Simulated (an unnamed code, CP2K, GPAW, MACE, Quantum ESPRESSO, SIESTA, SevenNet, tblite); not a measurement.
# CP2K runs on rock-salt LaS, size series (64 atoms)

Aim: run rock-salt LaS, size series (64 atoms) in CP2K and see how near its forces come to a plane-wave reference.

Program: CP2K 2026.2. Level of theory: the method is named at each step. Results are calculated unless marked as measured.

## Step 1: Starting point

The cell holds 64 atoms: 32 La and 32 S. Its edges and angles: a = 11.708 Å, b = 11.708 Å, c = 11.708 Å, α = 90.0°, β = 90.0°, γ = 90.0°. It derives from LaS (rock-salt), repeated 2×2×2. Rock-salt LaS (a = 5.854 Å), 2 x 2 x 2 conventional cells; every coordinate displaced by a Gaussian of 0.03 Å. Then every atom was moved at random, 0.05 Å r.m.s. a Cartesian component.

The yardstick, on the same geometry:

```
method                 : Kohn-Sham DFT, PBE, PAW, plane waves (unnamed code); cutoff 420 eV, Γ point, fermi-dirac smearing of 0.05 eV; PAW set soft_2
r.m.s. force component : 0.4542 eV/Å
longest force          : 1.847 eV/Å
pressure               : 3.283 GPa
SCF cycles             : 10
time                   : 48 s on 4 threads of Arm Neoverse N1, shared host
CPU time               : 3 min
```

## Step 2: PBE, DZVP-MOLOPT-SR, 600/50 Ry, diagonalisation

Method: Kohn-Sham DFT, PBE, GTH-PBE pseudopotentials, Gaussian and plane waves, DZVP-MOLOPT-SR-GTH, diagonalisation.

input.inp

```
&GLOBAL
  PROJECT cell
  RUN_TYPE ENERGY_FORCE
  PRINT_LEVEL LOW
&END GLOBAL
&FORCE_EVAL
  METHOD QS
  STRESS_TENSOR ANALYTICAL
  &DFT
    BASIS_SET_FILE_NAME BASIS_MOLOPT
    BASIS_SET_FILE_NAME BASIS_MOLOPT_UCL
    POTENTIAL_FILE_NAME GTH_POTENTIALS
    &MGRID
      CUTOFF 600
      REL_CUTOFF 50
      NGRIDS 5
    &END MGRID
    &QS
      EPS_DEFAULT 1.0E-12
    &END QS
    &SCF
      SCF_GUESS ATOMIC
      EPS_SCF 5.0E-06
      MAX_SCF 200
      ADDED_MOS 43
      &DIAGONALIZATION
        ALGORITHM STANDARD
      &END DIAGONALIZATION
      &SMEAR ON
        METHOD FERMI_DIRAC
        ELECTRONIC_TEMPERATURE [K] 580
      &END SMEAR
      &MIXING
        METHOD BROYDEN_MIXING
        ALPHA 0.15
        NBROYDEN 12
      &END MIXING
      &PRINT
        &RESTART OFF
        &END RESTART
      &END PRINT
    &END SCF
    &XC
      &XC_FUNCTIONAL PBE
      &END XC_FUNCTIONAL
    &END XC
    &PRINT
      &MULLIKEN ON
      &END MULLIKEN
      &HIRSHFELD ON
        SHAPE_FUNCTION DENSITY
      &END HIRSHFELD
      &MO ON
        EIGENVALUES T
        OCCUPATION_NUMBERS T
        MO_INDEX_RANGE 261 284
        &EACH
          QS_SCF 0
        &END EACH
        ADD_LAST NUMERIC
      &END MO
    &END PRINT
  &END DFT
  &SUBSYS
    &CELL
      A 11.70800 0.00000 0.00000
      B 0.00000 11.70800 0.00000
      C 0.00000 0.00000 11.70800
    &END CELL
    &TOPOLOGY
      COORD_FILE_NAME structure.xyz
      COORD_FILE_FORMAT XYZ
    &END TOPOLOGY
    &KIND La
      BASIS_SET DZVP-MOLOPT-SR-GTH-q11
      POTENTIAL GTH-PBE-q11
    &END KIND
    &KIND S
      BASIS_SET DZVP-MOLOPT-SR-GTH-q6
      POTENTIAL GTH-PBE-q6
    &END KIND
  &END SUBSYS
  &PRINT
    &FORCES ON
    &END FORCES
    &STRESS_TENSOR ON
    &END STRESS_TENSOR
  &END PRINT
&END FORCE_EVAL
```

structure.xyz

```xyz
64

La 0.02400 0.02330 0.02740
S 2.83181 0.05070 11.70777
La 0.03372 2.91541 2.89316
S 2.92911 2.81624 2.91424
La 2.95159 0.07001 2.92466
S 0.04145 11.65789 2.98402
La 2.98835 2.93040 0.10432
S 0.05034 3.03097 0.12844
La 0.01440 0.05034 5.83691
S 2.89515 11.66456 5.76783
La 11.67557 2.96798 8.75676
S 2.80910 2.90651 8.85066
La 2.95135 11.68423 8.83439
S 0.06100 0.02740 8.75290
La 2.91998 3.07241 5.74160
S 11.69196 3.02219 5.80998
La 11.68564 5.85985 11.63319
S 2.95639 5.86887 0.10514
La 0.10432 8.78884 3.09267
S 2.81472 8.76836 2.88895
La 2.93215 5.81771 2.90042
S 0.00796 5.82801 3.00193
La 2.99432 8.77117 0.03629
S 11.70027 8.82725 11.67159
La 11.58823 5.88023 5.89381
S 3.02043 5.92870 5.84335
La 11.62874 8.85183 8.82350
S 2.95334 8.80805 8.73674
La 2.90241 5.98337 8.83146
S 0.02072 5.68716 8.72258
La 2.92161 8.82526 5.88175
S 0.02587 8.77737 5.79253
La 5.83913 11.61387 11.70133
S 8.71473 0.04110 0.01967
La 5.81326 2.89773 2.87092
S 8.72375 2.95674 2.96856
La 8.82783 11.66421 2.86366
S 5.84897 0.03419 2.84785
La 8.85125 2.87092 11.70624
S 5.84744 2.98191 0.04952
La 5.88233 0.00831 5.88538
S 8.83732 11.68693 5.88608
La 5.87531 2.94292 8.74798
S 8.83298 2.90639 8.85511
La 8.81753 0.01171 8.74435
S 5.79066 0.07446 8.72867
La 8.84083 2.96704 5.82297
S 5.98045 2.96856 5.86278
La 5.90001 5.83363 0.02166
S 8.83907 5.95387 0.08547
La 5.88163 8.82830 2.96224
S 8.72761 8.71825 2.96341
La 8.79388 5.92788 2.80149
S 5.87144 5.81794 2.91342
La 8.70841 8.72164 0.03700
S 5.85330 8.75618 11.61761
[... 4 atom lines left out ...]
La 8.80746 5.79768 8.75466
S 5.93432 5.82485 8.76039
La 8.81425 8.84422 5.82180
S 5.76537 8.82561 5.85622
```

Run with:

```
$ OMP_NUM_THREADS=1 mpirun -np 4 cp2k.psmp -i input.inp > output.txt
```

Numbers of over 12 decimals in the logs are rounded to 6 here.

Log:

```text
CP2K| version string:                                       CP2K version 2026.2
 CP2K| Input file name                                                 input.inp
 GLOBAL| Basis set file name                                        BASIS_MOLOPT
 GLOBAL| Potential file name                                      GTH_POTENTIALS
 GLOBAL| Run type                                                   ENERGY_FORCE
 GLOBAL| Total number of message passing processes                             4
 GLOBAL| Number of threads for this process                                    1
 TOTAL NUMBERS AND MAXIMUM NUMBERS
  Total number of            - Atomic kinds:                                   2
                             - Atoms:                                         64
                             - Shell sets:                                    64
                             - Shells:                                       416
                             - Primitive Cartesian functions:                352
                             - Cartesian basis functions:                   1440
                             - Spherical basis functions:                   1248
  Maximum angular momentum of- Orbital basis functions:                        3
                             - Local part of the GTH pseudopotential:          2
                             - Non-local part of the GTH pseudopotential:      3
 SCF PARAMETERS         Density guess:                                    ATOMIC
                        max_scf:                                             200
                        eps_scf:                                        5.00E-06
                        added MOs                                        43    0
                        Mixing method:                            BROYDEN_MIXING
                                                charge density mixing in g-space
                        Smear method:                                FERMI_DIRAC
                        Electronic temperature [K]:                        580.0
                        Electronic temperature [a.u.]:                  1.84E-03
                        Accuracy threshold:                             1.00E-10
 Extrapolation method: initial_guess
 Number of electrons:                                                        544
 Number of occupied orbitals:                                                272
 Number of molecular orbitals:                                               315
 Number of orbital functions:                                               1248
 Number of independent orbital functions:                                   1248
 SCF WAVEFUNCTION OPTIMIZATION
  Step     Update method      Convergence         Total energy    Change
     1 NoMix/Diag. 0.15E+00    1.27075918     -1355.9385065569 -1.36E+03
     2 Broy./Diag. 0.15E+00    0.03205352     -1338.0096633114  1.79E+01
     3 Broy./Diag. 0.15E+00    0.07118185     -1341.5387726933 -3.53E+00
     4 Broy./Diag. 0.15E+00    0.02494645     -1344.5167095495 -2.98E+00
[...]
14 Broy./Diag. 0.15E+00    0.00001615     -1344.8894432331 -1.42E-03
    15 Broy./Diag. 0.15E+00    0.00000415     -1344.8904164994 -9.73E-04
  *** SCF run converged in    15 steps ***
  Electronic density on regular grids:       -544.0000000000        0.0000000000
  Core density on regular grids:              543.9999999993       -0.0000000007
  Total charge density on r-space grids:       -0.0000000007
  Total charge density g-space grids:          -0.0000000007
  Overlap energy of the core charge distribution:               5.59e-12
  Self energy of the core charge distribution:              -2815.373815
  Core Hamiltonian energy:                                    581.216553
  Hartree energy:                                            1104.175972
  Exchange-correlation energy:                               -214.886704
  Electronic entropic energy:                                  -0.022423
  Fermi energy:                                                 0.385533
  Total energy:                                             -1344.890416
  Total energy (extrapolated to T->0):                      -1344.879205
 MO| EIGENVALUES AND OCCUPATION NUMBERS
 MO|
 MO|  Index      Eigenvalue [a.u.]        Eigenvalue [eV]             Occupation
 MO|    261               0.319878               8.704325               2.000000
 MO|    262               0.320884               8.731692               2.000000
 MO|    263               0.321945               8.760568               2.000000
[...]
MO|    283               0.396714              10.795128               0.004534
 MO|    284               0.398084              10.832414               0.002153
 MO| Sum:                                                             544.000000
 MO| E(Fermi):            0.385533 a.u.         10.490897 eV
 !-----------------------------------------------------------------------------!
                     Mulliken Population Analysis
 #  Atom  Element  Kind  Atomic population                           Net charge
       1     La       1         10.611576                              0.388424
       2     S        2          6.352016                             -0.352016
       3     La       1         10.670672                              0.329328
[...]
63     La       1         10.669647                              0.330353
      64     S        2          6.366187                             -0.366187
 # Total charge                            544.000000                  0.000000
 !-----------------------------------------------------------------------------!
 !-----------------------------------------------------------------------------!
                           Hirshfeld Charges
  #Atom  Element  Kind  Ref Charge     Population                    Net charge
      1       La     1      11.000         10.792                         0.208
      2       S      2       6.000          6.194                        -0.194
      3       La     1      11.000         10.813                         0.187
[...]
63       La     1      11.000         10.809                         0.191
     64       S      2       6.000          6.194                        -0.194
  Total Charge                                                            0.001
 !-----------------------------------------------------------------------------!
 ENERGY| Total FORCE_EVAL ( QS ) energy [hartree]          -1344.890902
 FORCES| Atomic forces [hartree/bohr]
 FORCES|   Atom     x               y               z               |f|
 FORCES|      1 -1.30243654E-02  4.50455085E-03  5.70416663E-04   1.37931305E-02
 FORCES|      2  9.84890671E-03 -5.70651876E-03 -2.07051079E-03   1.15694570E-02
 FORCES|      3 -5.23015312E-03 -4.40760487E-03  1.13731712E-02   1.32714169E-02
[...]
FORCES|     63 -2.00648228E-03 -4.23568542E-03 -1.04668587E-03   4.80234874E-03
 FORCES|     64  1.19769192E-02 -4.28143149E-03  2.94276280E-03   1.30551561E-02
 FORCES| Sum     1.00036319E-04  2.16462239E-05  3.33122989E-06
 FORCES| Total atomic force                                       1.02405669E-04
 STRESS| Analytical stress tensor [bar]
 STRESS|                        x                   y                   z
 STRESS|      x        4.09658672441E+04   6.01924213724E+01  -1.00649591521E+01
 STRESS|      y        6.01924213724E+01   3.69696313684E+04  -3.47482787686E+02
 STRESS|      z       -1.00649591521E+01  -3.47482787686E+02   3.95400055996E+04
 STRESS| 1/3 Trace                                             3.91585014040E+04
```

Banners, paths, timers and routine set-up lines are dropped from the logs unmarked, and long logs keep their key lines alone; longer cuts are marked.

Compared with the plane-wave run:

| Quantity | Value |
| --- | --- |
| r.m.s. force component | 0.4619 eV/Å |
| r.m.s. difference of force components | 58.66 meV/Å |
| longest difference of force vectors | 188.1 meV/Å |
| force difference over r.m.s. force | 12.92 % |
| slope of forces against the reference's | 1.009 |
| correlation of force components | 0.9919 |
| pressure | 3.916 GPa |
| pressure difference | 0.6325 GPa |

Length of the force difference by element (eV/Å):

```csv
element,atoms,mean,most
La,32,0.12,0.19
S,32,0.065,0.17
```

Local excerpt of 9 atoms (numbers count through the whole input) about La19, which bears the longest force; x, y, z are measured from there.

```
atom      x      y      z  distance (Å)  bonds  Hirshfeld charge (e)     Fx     Fy  Fz (eV/Å)
La19   0.00   0.00   0.00          0.00      6                  0.20  -1.37  -0.11      -1.32
 S32  -0.08  -0.01   2.70          2.70      6                 -0.20  -0.08   0.23       1.15
 S20   2.71  -0.02  -0.20          2.72      6                 -0.19   1.06   0.10       0.37
  S6  -0.06   2.87  -0.11          2.87      6                 -0.20   0.04   0.38      -0.34
 S22  -0.10  -2.96  -0.09          2.96      6                 -0.19  -0.06   0.23      -0.49
 S52  -3.08  -0.07  -0.13          3.09      6                 -0.20   0.38   0.50      -0.18
 S24  -0.11   0.04  -3.13          3.13      6                 -0.20   0.07  -0.03       0.46
La31   2.82   0.04   2.79          3.96      6                  0.20  -0.14  -0.31      -0.18
La25  -0.22  -2.91   2.80          4.04      6                  0.20   0.38   0.08      -0.07
```

Forces lie 13 % from the reference's.

[end of part 1 of 2]

[Also dropped from logs without a mark: logging warnings of Python, and SIESTA's first energy breakdown and zero terms.]

[Logs are printed without paths, hosts, clocks, repeated set-up lines and the standing remarks that a program may print on its own settings, such as how far it seeks lower states.]

[Hosts, paths, dates, database ids (printed as entryN), source tags and the programs' standing remarks are cut or masked in the printed files.]

[This study's Quantum ESPRESSO runs used version 7.5.]
